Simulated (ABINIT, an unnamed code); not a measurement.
# Quasiparticle gap of AlP (F-43m) in ABINIT, part 2 of 3

How does a plane-wave GW calculation on AlP (F-43m) run from the first input to the gap?

ABINIT 10.8.3; PBE and many-body steps on it, plane waves. Known limits of the many-body steps: not at the basis limit.

So far. Step 2 (Ground state): The gap is indirect, with the least direct gap 1.64 eV higher.

**3. Bands along the symmetry lines**

Level of this step: DFT, PBE, plane waves, norm-conserving pseudopotentials (ABINIT).

The cheap functional maps the bands first; the places of the edges decide which points the dearer methods must see.

File run.abi:

```
acell 3*1.0 Angstrom
rprim 
  -0.000000000000 2.736483713000 2.736483713000
  2.736483713000 -0.000000000000 2.736483713000
  2.736483713000 2.736483713000 -0.000000000000
ntypat 2
znucl 13 15
natom 2
typat 1 2
xred 
  0.000000000000 0.000000000000 0.000000000000
  0.750000000000 0.750000000000 0.750000000000
pp_dirpath "pseudos"
pseudos "Al.upf, P.upf"
ecut 18
iscf -2
irdden 1
kptopt 0
nkpt 50
kpt 
  0.00000000 0.00000000 0.00000000
  -0.06250000 -0.06250000 0.00000000
  -0.12500000 -0.12500000 0.00000000
  -0.18750000 -0.18750000 0.00000000
  -0.25000000 -0.25000000 0.00000000
  -0.31250000 -0.31250000 0.00000000
  -0.37500000 -0.37500000 0.00000000
  -0.43750000 -0.43750000 0.00000000
  -0.50000000 -0.50000000 0.00000000
  -0.48437500 -0.48437500 0.03125000
  -0.46875000 -0.46875000 0.06250000
  -0.45312500 -0.45312500 0.09375000
  -0.43750000 -0.43750000 0.12500000
  -0.42187500 -0.42187500 0.15625000
  -0.40625000 -0.40625000 0.18750000
  -0.39062500 -0.39062500 0.21875000
  -0.37500000 -0.37500000 0.25000000
  -0.37500000 0.00000000 0.37500000
  -0.32812500 0.00000000 0.32812500
  -0.28125000 0.00000000 0.28125000
  -0.23437500 0.00000000 0.23437500
  -0.18750000 0.00000000 0.18750000
  -0.14062500 0.00000000 0.14062500
  -0.09375000 0.00000000 0.09375000
  -0.04687500 0.00000000 0.04687500
  0.00000000 0.00000000 0.00000000
  0.00000000 0.00000000 0.06250000
  0.00000000 0.00000000 0.12500000
  0.00000000 0.00000000 0.18750000
  0.00000000 0.00000000 0.25000000
  0.00000000 0.00000000 0.31250000
  0.00000000 0.00000000 0.37500000
  0.00000000 0.00000000 0.43750000
  0.00000000 0.00000000 0.50000000
  -0.06250000 -0.03125000 0.46875000
  -0.12500000 -0.06250000 0.43750000
  -0.18750000 -0.09375000 0.40625000
  -0.25000000 -0.12500000 0.37500000
  -0.31250000 -0.15625000 0.34375000
  -0.37500000 -0.18750000 0.31250000
  -0.43750000 -0.21875000 0.28125000
  -0.50000000 -0.25000000 0.25000000
  -0.50000000 -0.28125000 0.21875000
  -0.50000000 -0.31250000 0.18750000
  -0.50000000 -0.34375000 0.15625000
  -0.50000000 -0.37500000 0.12500000
  -0.50000000 -0.40625000 0.09375000
  -0.50000000 -0.43750000 0.06250000
  -0.50000000 -0.46875000 0.03125000
  -0.50000000 -0.50000000 0.00000000
istwfk *1
nband 11
nbdbuf 2
tolwfr 1e-08
nstep 40
prtwf 0
prtvol 0
indata_prefix "in"
outdata_prefix "out"
tmpdata_prefix "tmp"
```

Command:

```sh
OMP_NUM_THREADS=1 mpirun -n 8 abinit run.abi > log
```

Numbers of over 12 decimals in the logs are rounded to 6 here.

What it wrote:

```text
.Version 10.8.3 of ABINIT. v10.8.2 released Aug 2026.

 Symmetries : space group F-4 3 m (#216); Bravais cF (face-center cubic)
[... echo of the input left out ...]
== DATASET  1 ==================================================================
-   mpi_nproc: 8, omp_nthreads: 1 (-1 if OMP is not activated)

--- !DatasetInfo
iteration_state: {dtset: 1, }
dimensions: {natom: 2, nkpt: 50, mband: 11, nsppol: 1, nspinor: 1, nspden: 1, mpw: 1036, }
cutoff_energies: {ecut:  18.0, pawecutdg:  -1.0, }
electrons: {nelect:   8.00000000E+00, charge:   0.00000000E+00, occopt:   1.00000000E+00, tsmear:   1.00000000E-02, }

 Real(R)+Recip(G) space primitive vectors, cartesian coordinates (Bohr,Bohr^-1):
 R(1)=  0.0000000  5.1712048  5.1712048  G(1)= -0.0966893  0.0966893  0.0966893
 R(2)=  5.1712048  0.0000000  5.1712048  G(2)=  0.0966893 -0.0966893  0.0966893
 R(3)=  5.1712048  5.1712048  0.0000000  G(3)=  0.0966893  0.0966893 -0.0966893
 Unit cell volume ucvol=  2.7657008E+02 bohr^3
 Angles (23,13,12)=  6.00000000E+01  6.00000000E+01  6.00000000E+01 degrees

 getcut: wavevector=  0.0000  0.0000  0.0000  ngfft=  30  30  30
         ecut(hartree)=     18.000   => boxcut(ratio)=   2.15028

--- Pseudopotential description ------------------------------------------------
- Al Generated using ONCVPSP code by D. R. Hamann
- 13.00000   3.00000  171031                  znucl, zion, pspdat
12 -101130 2 -1 1876                          pspcod,pspxc,lmax,lloc,mmax
     nproj     2     2     2
  pspatm : epsatm=    4.08140545
         --- l  ekb(1:nproj) -->
             0    5.126667    0.728291
             1    7.287548    0.832437
             2   -2.770497   -0.637722
 pspatm: atomic psp has been read  and splines computed

- P Generated using ONCVPSP code by D. R. Hamann
- 15.00000   5.00000  171031                  znucl, zion, pspdat
12 -101130 2 -1 1298                          pspcod,pspxc,lmax,lloc,mmax
     nproj     2     2     2
  pspatm : epsatm=    8.05910421
         --- l  ekb(1:nproj) -->
[...]
pspatm: atomic psp has been read  and splines computed

--------------------------------------------------------------------------------

================================================================================
 prteigrs : about to open file out_EIG
 Non-SCF case, kpt    1 (  0.00000  0.00000  0.00000), residuals and eigenvalues=
  1.41E-09  2.68E-09  3.92E-09  5.37E-09  3.60E-09  3.21E-09  4.69E-09  2.37E-09
[...]
-2.8277E-01  1.3870E-01  1.3870E-01  1.3870E-01  2.5714E-01  3.0584E-01
  3.0584E-01  3.0584E-01  4.6234E-01  4.6234E-01  5.1521E-01
 Non-SCF case, kpt    2 ( -0.06250 -0.06250  0.00000), residuals and eigenvalues=
  7.49E-10  2.88E-09  2.53E-09  6.08E-09  8.76E-09  4.61E-09  2.78E-09  4.24E-09
[...]
-2.8065E-01  1.2581E-01  1.3376E-01  1.3376E-01  2.7077E-01  2.9941E-01
[...]
1.52E-09  2.18E-09  1.82E-09  9.28E-09  9.66E-09  4.26E-09  8.34E-09  9.05E-09
[...]
-2.7438E-01  9.7695E-02  1.2148E-01  1.2148E-01  2.8341E-01  2.9768E-01
  3.3451E-01  3.3451E-01  4.1151E-01  4.7309E-01  5.5477E-01
[...]
Non-SCF case, kpt   49 ( -0.50000 -0.46875  0.03125), residuals and eigenvalues=
[...]
-1.9761E-01 -5.5097E-02  6.0245E-02  6.0589E-02  1.9989E-01  2.3245E-01
  5.3294E-01  5.4029E-01  5.5775E-01  5.7783E-01  6.0176E-01
 Non-SCF case, kpt   50 ( -0.50000 -0.50000  0.00000), residuals and eigenvalues=
[...]
-1.9768E-01 -5.5507E-02  6.1870E-02  6.1870E-02  1.9704E-01  2.2954E-01
  5.4267E-01  5.4267E-01  5.7828E-01  5.8022E-01  5.8022E-01

--- !ResultsGS
iteration_state: {dtset: 1, }
comment   : Summary of ground state results
lattice_vectors:
- [ -0.0000000,   5.1712048,   5.1712048, ]
- [  5.1712048,  -0.0000000,   5.1712048, ]
- [  5.1712048,   5.1712048,  -0.0000000, ]
lattice_lengths: [   7.31319,    7.31319,    7.31319, ]
lattice_angles: [ 60.000,  60.000,  60.000, ] # degrees, (23, 13, 12)
lattice_volume:   2.7657008E+02
convergence: {deltae:  0.000E+00, res2:  0.000E+00, residm:  9.996E-09, diffor:  0.000E+00, }
etotal    :  -9.28831606E+00
entropy   :   0.00000000E+00
fermie    :   1.38700352E-01
cartesian_stress_tensor: null
pressure_GPa: null
xred      :
- [  0.0000E+00,   0.0000E+00,   0.0000E+00, Al]
- [  7.5000E-01,   7.5000E-01,   7.5000E-01,  P]
cartesian_forces: null
force_length_stats: {min: null, max: null, mean: null, }

 Integrated electronic density in atomic spheres:
 ------------------------------------------------
 Atom  Sphere_radius  Integrated_density
[...]
================================================================================

 ----iterations are completed or convergence reached----

 Mean square residual over all n,k,spin=   52.035E-10; max=  99.960E-10
 reduced coordinates (array xred) for    2 atoms
[...]
cartesian coordinates (angstrom) at end:
    1      0.000000     0.000000     0.000000
    2      4.104726     4.104726     4.104726
 length scales=  1.889726125908  1.889726125908  1.889726125908 bohr
              =  1.000000000000  1.000000000000  1.000000000000 angstroms
 prteigrs : about to open file out_EIG
 Eigenvalues (hartree) for nkpt=  50  k points:
 kpt#   1, nband= 11, wtk=  1.00000, kpt=  0.0000  0.0000  0.0000 (reduced coord)
[...]
kpt#   2, nband= 11, wtk=  1.00000, kpt= -0.0625 -0.0625  0.0000 (reduced coord)
[...]
kpt#   3, nband= 11, wtk=  1.00000, kpt= -0.1250 -0.1250  0.0000 (reduced coord)
[...]
kpt#  49, nband= 11, wtk=  1.00000, kpt= -0.5000 -0.4687  0.0313 (reduced coord)
  -0.19761   -0.05510    0.06024    0.06059    0.19989    0.23245    0.53294    0.54029
   0.55775    0.57783    0.60176
 kpt#  50, nband= 11, wtk=  1.00000, kpt= -0.5000 -0.5000  0.0000 (reduced coord)
  -0.19768   -0.05551    0.06187    0.06187    0.19704    0.22954    0.54267    0.54267
   0.57828    0.58022    0.58022

== END DATASET(S) ==============================================================
================================================================================

 -outvars: echo values of variables after computation  --------
            nband          11
             nkpt          50
          spgroup         216
 [... the other variables as echoed above ...]

 Calculation completed.
```

This step gave:

* gap: 1.588 eV
* k of the valence top: 0, 0, 0
* k of the conduction bottom: -0.5, -0.5, 0
* least direct gap: 3.223 eV

The gap is 1.588 eV, as in the run before at this level.

The electronic bands at the labelled points (eV, zero at the top of the highest filled band; v1 is the highest filled band, c1 the lowest empty one):

| point | v4 | v3 | v2 | v1 | c1 | c2 | c3 | c4 |
| --- | --- | --- | --- | --- | --- | --- | --- | --- |
| Γ | -11.47 | 0.00 | 0.00 | 0.00 | 3.22 | 4.55 | 4.55 | 4.55 |
| halfway | -10.59 | -2.89 | -1.28 | -1.28 | 2.86 | 4.07 | 7.05 | 7.05 |
| X | -9.15 | -5.28 | -2.09 | -2.09 | 1.59 | 2.47 | 10.99 | 10.99 |
| halfway | -9.14 | -5.20 | -2.66 | -2.00 | 1.96 | 3.20 | 9.91 | 10.24 |
| U | -9.18 | -5.00 | -3.39 | -1.72 | 2.44 | 5.10 | 8.42 | 8.69 |
| jump to K | -9.18 | -5.00 | -3.39 | -1.72 | 2.44 | 5.10 | 8.42 | 8.69 |
| halfway | -10.51 | -3.42 | -1.93 | -0.42 | 4.26 | 5.24 | 5.48 | 6.16 |
| Γ | -11.47 | 0.00 | 0.00 | 0.00 | 3.22 | 4.55 | 4.55 | 4.55 |
| halfway | -10.82 | -3.16 | -0.44 | -0.44 | 3.29 | 5.13 | 5.13 | 6.88 |
| L | -9.81 | -5.50 | -0.76 | -0.76 | 2.78 | 4.81 | 4.81 | 8.25 |
| halfway | -9.50 | -5.14 | -2.58 | -1.47 | 3.94 | 4.52 | 6.86 | 7.67 |
| W | -9.10 | -4.90 | -3.15 | -2.79 | 4.32 | 5.90 | 6.14 | 6.35 |
| halfway | -9.13 | -5.12 | -2.63 | -2.49 | 2.66 | 3.58 | 8.61 | 8.98 |
| X | -9.15 | -5.28 | -2.09 | -2.09 | 1.59 | 2.47 | 10.99 | 10.99 |

The electronic bands as a text plot (rows in eV, shown from -8.0 to 7.1 only):

```
    6.8 |    +++            ++              +         ++++ +
    6.2 |    +             +  +++++        +         +   ++
    5.6 |  ++                 +++  ++               +    + +
    4.9 | +  +            +     ++++++  ++++++++++++   ++   +
    4.3 |++++ ++         +      +++++++++           ++++++++
    3.7 | ++++  ++      +   ++++     +  ++++        +++     ++
    3.0 |+    ++  +    +   +          ++    ++++++++          ++
    2.4 |       ++ ++++  ++                                  ++ +
    1.8 |         +++++++                                      ++
    1.1 |
    0.5 |
   -0.1 |**                     ************
   -0.7 |  ***                **   ***      *********
   -1.4 |  ** ****         ***   ****    **         ***
   -2.0 |    *    *********     *          *         * **      **
   -2.6 |     **       **     ** **                   *  ******
   -3.3 |                *****  *           *          ******
   -3.9 |       **            **             **
   -4.5 |         *         **                 *
   -5.2 |          *********                    * ***************
   -5.8 |                                        *
   -6.4 |
   -7.1 |
   -7.7 |
         Γ           X  U|K            Γ         L        W     X
```

**4. Empty states on the mesh, 6×6×6 mesh, 756 bands**

The sums over transitions need many empty states on a uniform mesh; this step solves for them.

File run.abi:

```
acell 3*1.0 Angstrom
rprim 
  -0.000000000000 2.736483713000 2.736483713000
  2.736483713000 -0.000000000000 2.736483713000
  2.736483713000 2.736483713000 -0.000000000000
ntypat 2
znucl 13 15
natom 2
typat 1 2
xred 
  0.000000000000 0.000000000000 0.000000000000
  0.750000000000 0.750000000000 0.750000000000
pp_dirpath "pseudos"
pseudos "Al.upf, P.upf"
ecut 18
ngkpt 6 6 6
nshiftk 1
shiftk 0 0 0
kptopt 1
chksymbreak 0
irdden 1
istwfk *1
nband 756
prtvol 0
optdriver 6
gwr_task "HDIAGO"
paral_kgb 0
occopt 1
indata_prefix "in"
outdata_prefix "out"
tmpdata_prefix "tmp"
```

What it wrote:

```text
[banner, memory and clock lines left out]
.Version 10.8.3 of ABINIT. v10.8.2 released Aug 2026.

 Symmetries : space group F-4 3 m (#216); Bravais cF (face-center cubic)
[... echo of the input left out ...]
== DATASET  1 ==================================================================
-   mpi_nproc: 8, omp_nthreads: 1 (-1 if OMP is not activated)

--- !DatasetInfo
iteration_state: {dtset: 1, }
dimensions: {natom: 2, nkpt: 16, mband: 756, nsppol: 1, nspinor: 1, nspden: 1, mpw: 1018, }
cutoff_energies: {ecut:  18.0, pawecutdg:  -1.0, }
electrons: {nelect:   8.00000000E+00, charge:   0.00000000E+00, occopt:   1.00000000E+00, tsmear:   1.00000000E-02, }

.Using double precision arithmetic; gwpc =  8

- Reading GS density from: in_DEN

--- Pseudopotential description ------------------------------------------------
- Al Generated using ONCVPSP code by D. R. Hamann
- 13.00000   3.00000  171031                  znucl, zion, pspdat
12 -101130 2 -1 1876                          pspcod,pspxc,lmax,lloc,mmax
     nproj     2     2     2
  pspatm : epsatm=    4.08140545
         --- l  ekb(1:nproj) -->
             0    5.126667    0.728291
             1    7.287548    0.832437
             2   -2.770497   -0.637722
 pspatm: atomic psp has been read  and splines computed

- P Generated using ONCVPSP code by D. R. Hamann
- 15.00000   5.00000  171031                  znucl, zion, pspdat
12 -101130 2 -1 1298                          pspcod,pspxc,lmax,lloc,mmax
     nproj     2     2     2
  pspatm : epsatm=    8.05910421
         --- l  ekb(1:nproj) -->
             0    6.598722    1.052341
             1    3.369366    0.884600
             2   -3.154982   -0.827415
 pspatm: atomic psp has been read  and splines computed

   9.71240773E+01                                ecore*ucvol(ha*bohr**3)

 Total charge density [el/Bohr^3]
)     Maximum=    1.2301E-01  at reduced coord.    0.8000    0.8333    0.8333
)     Minimum=    1.5262E-03  at reduced coord.    0.0000    0.0000    0.0000
   Integrated=    8.0000E+00

 === KS gaps after direct diagonalization ===
 Indirect band gap semiconductor
 Fundamental gap:     1.587 (eV)
   VBM:     3.774 (eV) at k: [ 0.0000E+00,  0.0000E+00,  0.0000E+00]
   CBM:     5.362 (eV) at k: [ 5.0000E-01,  5.0000E-01,  0.0000E+00]
 Direct gap:         3.223 (eV) at k: [ 0.0000E+00,  0.0000E+00,  0.0000E+00]

== END DATASET(S) ==============================================================

 -outvars: echo values of variables after computation  --------
           etotal      0.0000000000E+00
            nband         756
             nkpt          16
          spgroup         216
 [... the other variables as echoed above ...]

 Calculation completed.
```

This step gave:

* gap: 1.587 eV
* k of the valence top: 0, 0, 0
* k of the conduction bottom: 0.5, 0.5, 0
* least direct gap: 3.223 eV
* k points computed: 16
* lowest point of the top converged band, above the valence top: 383.3628 eV

On this mesh the gap is 1.587 eV.

**5. Screening, 6×6×6 mesh, 748 bands, screening to 435.4 eV**

The RPA dielectric matrix is built and inverted for each q.

This step: RPA screening on PBE, plane waves, norm-conserving pseudopotentials.

Edit run.abi of step 4 so:

```diff
@@ -20,10 +20,11 @@
 chksymbreak 0
-irdden 1
 istwfk *1
-nband 756
-prtvol 0
-optdriver 6
-gwr_task "HDIAGO"
-paral_kgb 0
 occopt 1
+irdwfk 1
+optdriver 3
+nband 748
+ecuteps 16
+inclvkb 2
+awtr 1
+symchi 1
 indata_prefix "in"
```

What it wrote:

```text
.Version 10.8.3 of ABINIT. v10.8.2 released Aug 2026.

 Symmetries : space group F-4 3 m (#216); Bravais cF (face-center cubic)
[... echo of the input left out ...]
== DATASET  1 ==================================================================
-   mpi_nproc: 8, omp_nthreads: 1 (-1 if OMP is not activated)

--- !DatasetInfo
iteration_state: {dtset: 1, }
dimensions: {natom: 2, nkpt: 16, mband: 748, nsppol: 1, nspinor: 1, nspden: 1, mpw: 1018, }
cutoff_energies: {ecut:  18.0, pawecutdg:  -1.0, }
electrons: {nelect:   8.00000000E+00, charge:   0.00000000E+00, occopt:   1.00000000E+00, tsmear:   1.00000000E-02, }

 SCREENING: Calculation of the susceptibility and dielectric matrices

 Based on a program developped by R.W. Godby, V. Olevano, G. Onida, and L. Reining.
 Incorporated in ABINIT by V. Olevano, G.-M. Rignanese, and M. Torrent.
.Using double precision arithmetic ; gwpc =  8

[... cell and pseudopotentials left out ...]
--------------------------------------------------------------------------------

 ==== K-mesh for the wavefunctions ====
 Number of points in the irreducible wedge :    16
[... list of points left out ...]
 Together with 24 symmetry operations and time-reversal symmetry
 yields   216 points in the full Brillouin Zone.

 ==== Q-mesh for the screening function ====
 Number of points in the irreducible wedge :    16
[... list of points left out ...]
 Together with 24 symmetry operations and time-reversal symmetry
 yields   216 points in the full Brillouin Zone.

 setmesh: FFT mesh size selected  =    27x   27x   27
          total number of points  =        19683

 vcoul_init : cutoff-mode = AUXILIARY_FUNCTION
 q-points for optical limit:   1
     1)      0.000010    0.000020    0.000030

- screening: taking advantage of time-reversal symmetry
- Maximum band index for partially occupied states nbvw = 4
- Remaining bands to be divided among processors   nbcw = 744
- Number of bands treated by each node ~93

 Number of electrons calculated from density =    8.0000; Expected =    8.0000
 average of density, n =  0.028926
 r_s =    2.0209
 omega_plasma =   16.4058 [eV]

 calculating chi0 at frequencies [eV] :
  1    0.000000E+00    0.000000E+00
  2    0.000000E+00    1.640582E+01

--------------------------------------------------------------------------------
  q-point number  1        q = ( 0.000000, 0.000000, 0.000000) [r.l.u.]
--------------------------------------------------------------------------------
[... chi0 elements left out ...]
 For q-point:  0.000010 0.000020 0.000030
  dielectric constant =   8.3296
  dielectric constant without local fields =   9.5865

  Average fulfillment of the sum rule on Im[epsilon] for q-point    1 :     95.75  [%]
[... wings left out ...]
  q-point number  2        q = ( 0.166667, 0.000000, 0.000000) [r.l.u.]
--------------------------------------------------------------------------------
[... chi0 elements left out ...]
  Average fulfillment of the sum rule on Im[epsilon] for q-point    2 :     95.41  [%]

 [... 14 further q-points ...]
```

Numbers from this step:

* ε∞ with local fields, on this mesh, along the program's q direction: 8.330
* the same without local fields: 9.586
* plasma frequency: 16.41 eV
* plane waves in the screening matrix: 869

Local fields lower ε∞ by 13 %.

(Part 2 of 3 ends here.)

[Paths, hosts, dates, memory and timing lines, banners, echoed tables and standing remarks are left out of the program output.]

[Logs are printed without paths, hosts, clocks, repeated set-up lines and the standing remarks that a program may print on its own settings, such as how far it seeks lower states.]

[Runs of the session that timed out or met a known fault of the program may be left out.]

[Hosts, paths, dates, database ids (printed as entryN), source tags and the programs' standing remarks are cut or masked in the printed files.]

[G0W0 gaps are taken among the corrected bands and points alone; a level outside them can change the order at an edge.]

[Where the unnamed code stands beside ABINIT at settings called matched, ABINIT's density can come from a denser mesh and the files from another edition; pairs whose starting gaps differed by over 0.03 eV were left out, so agreement reads better than it is.]
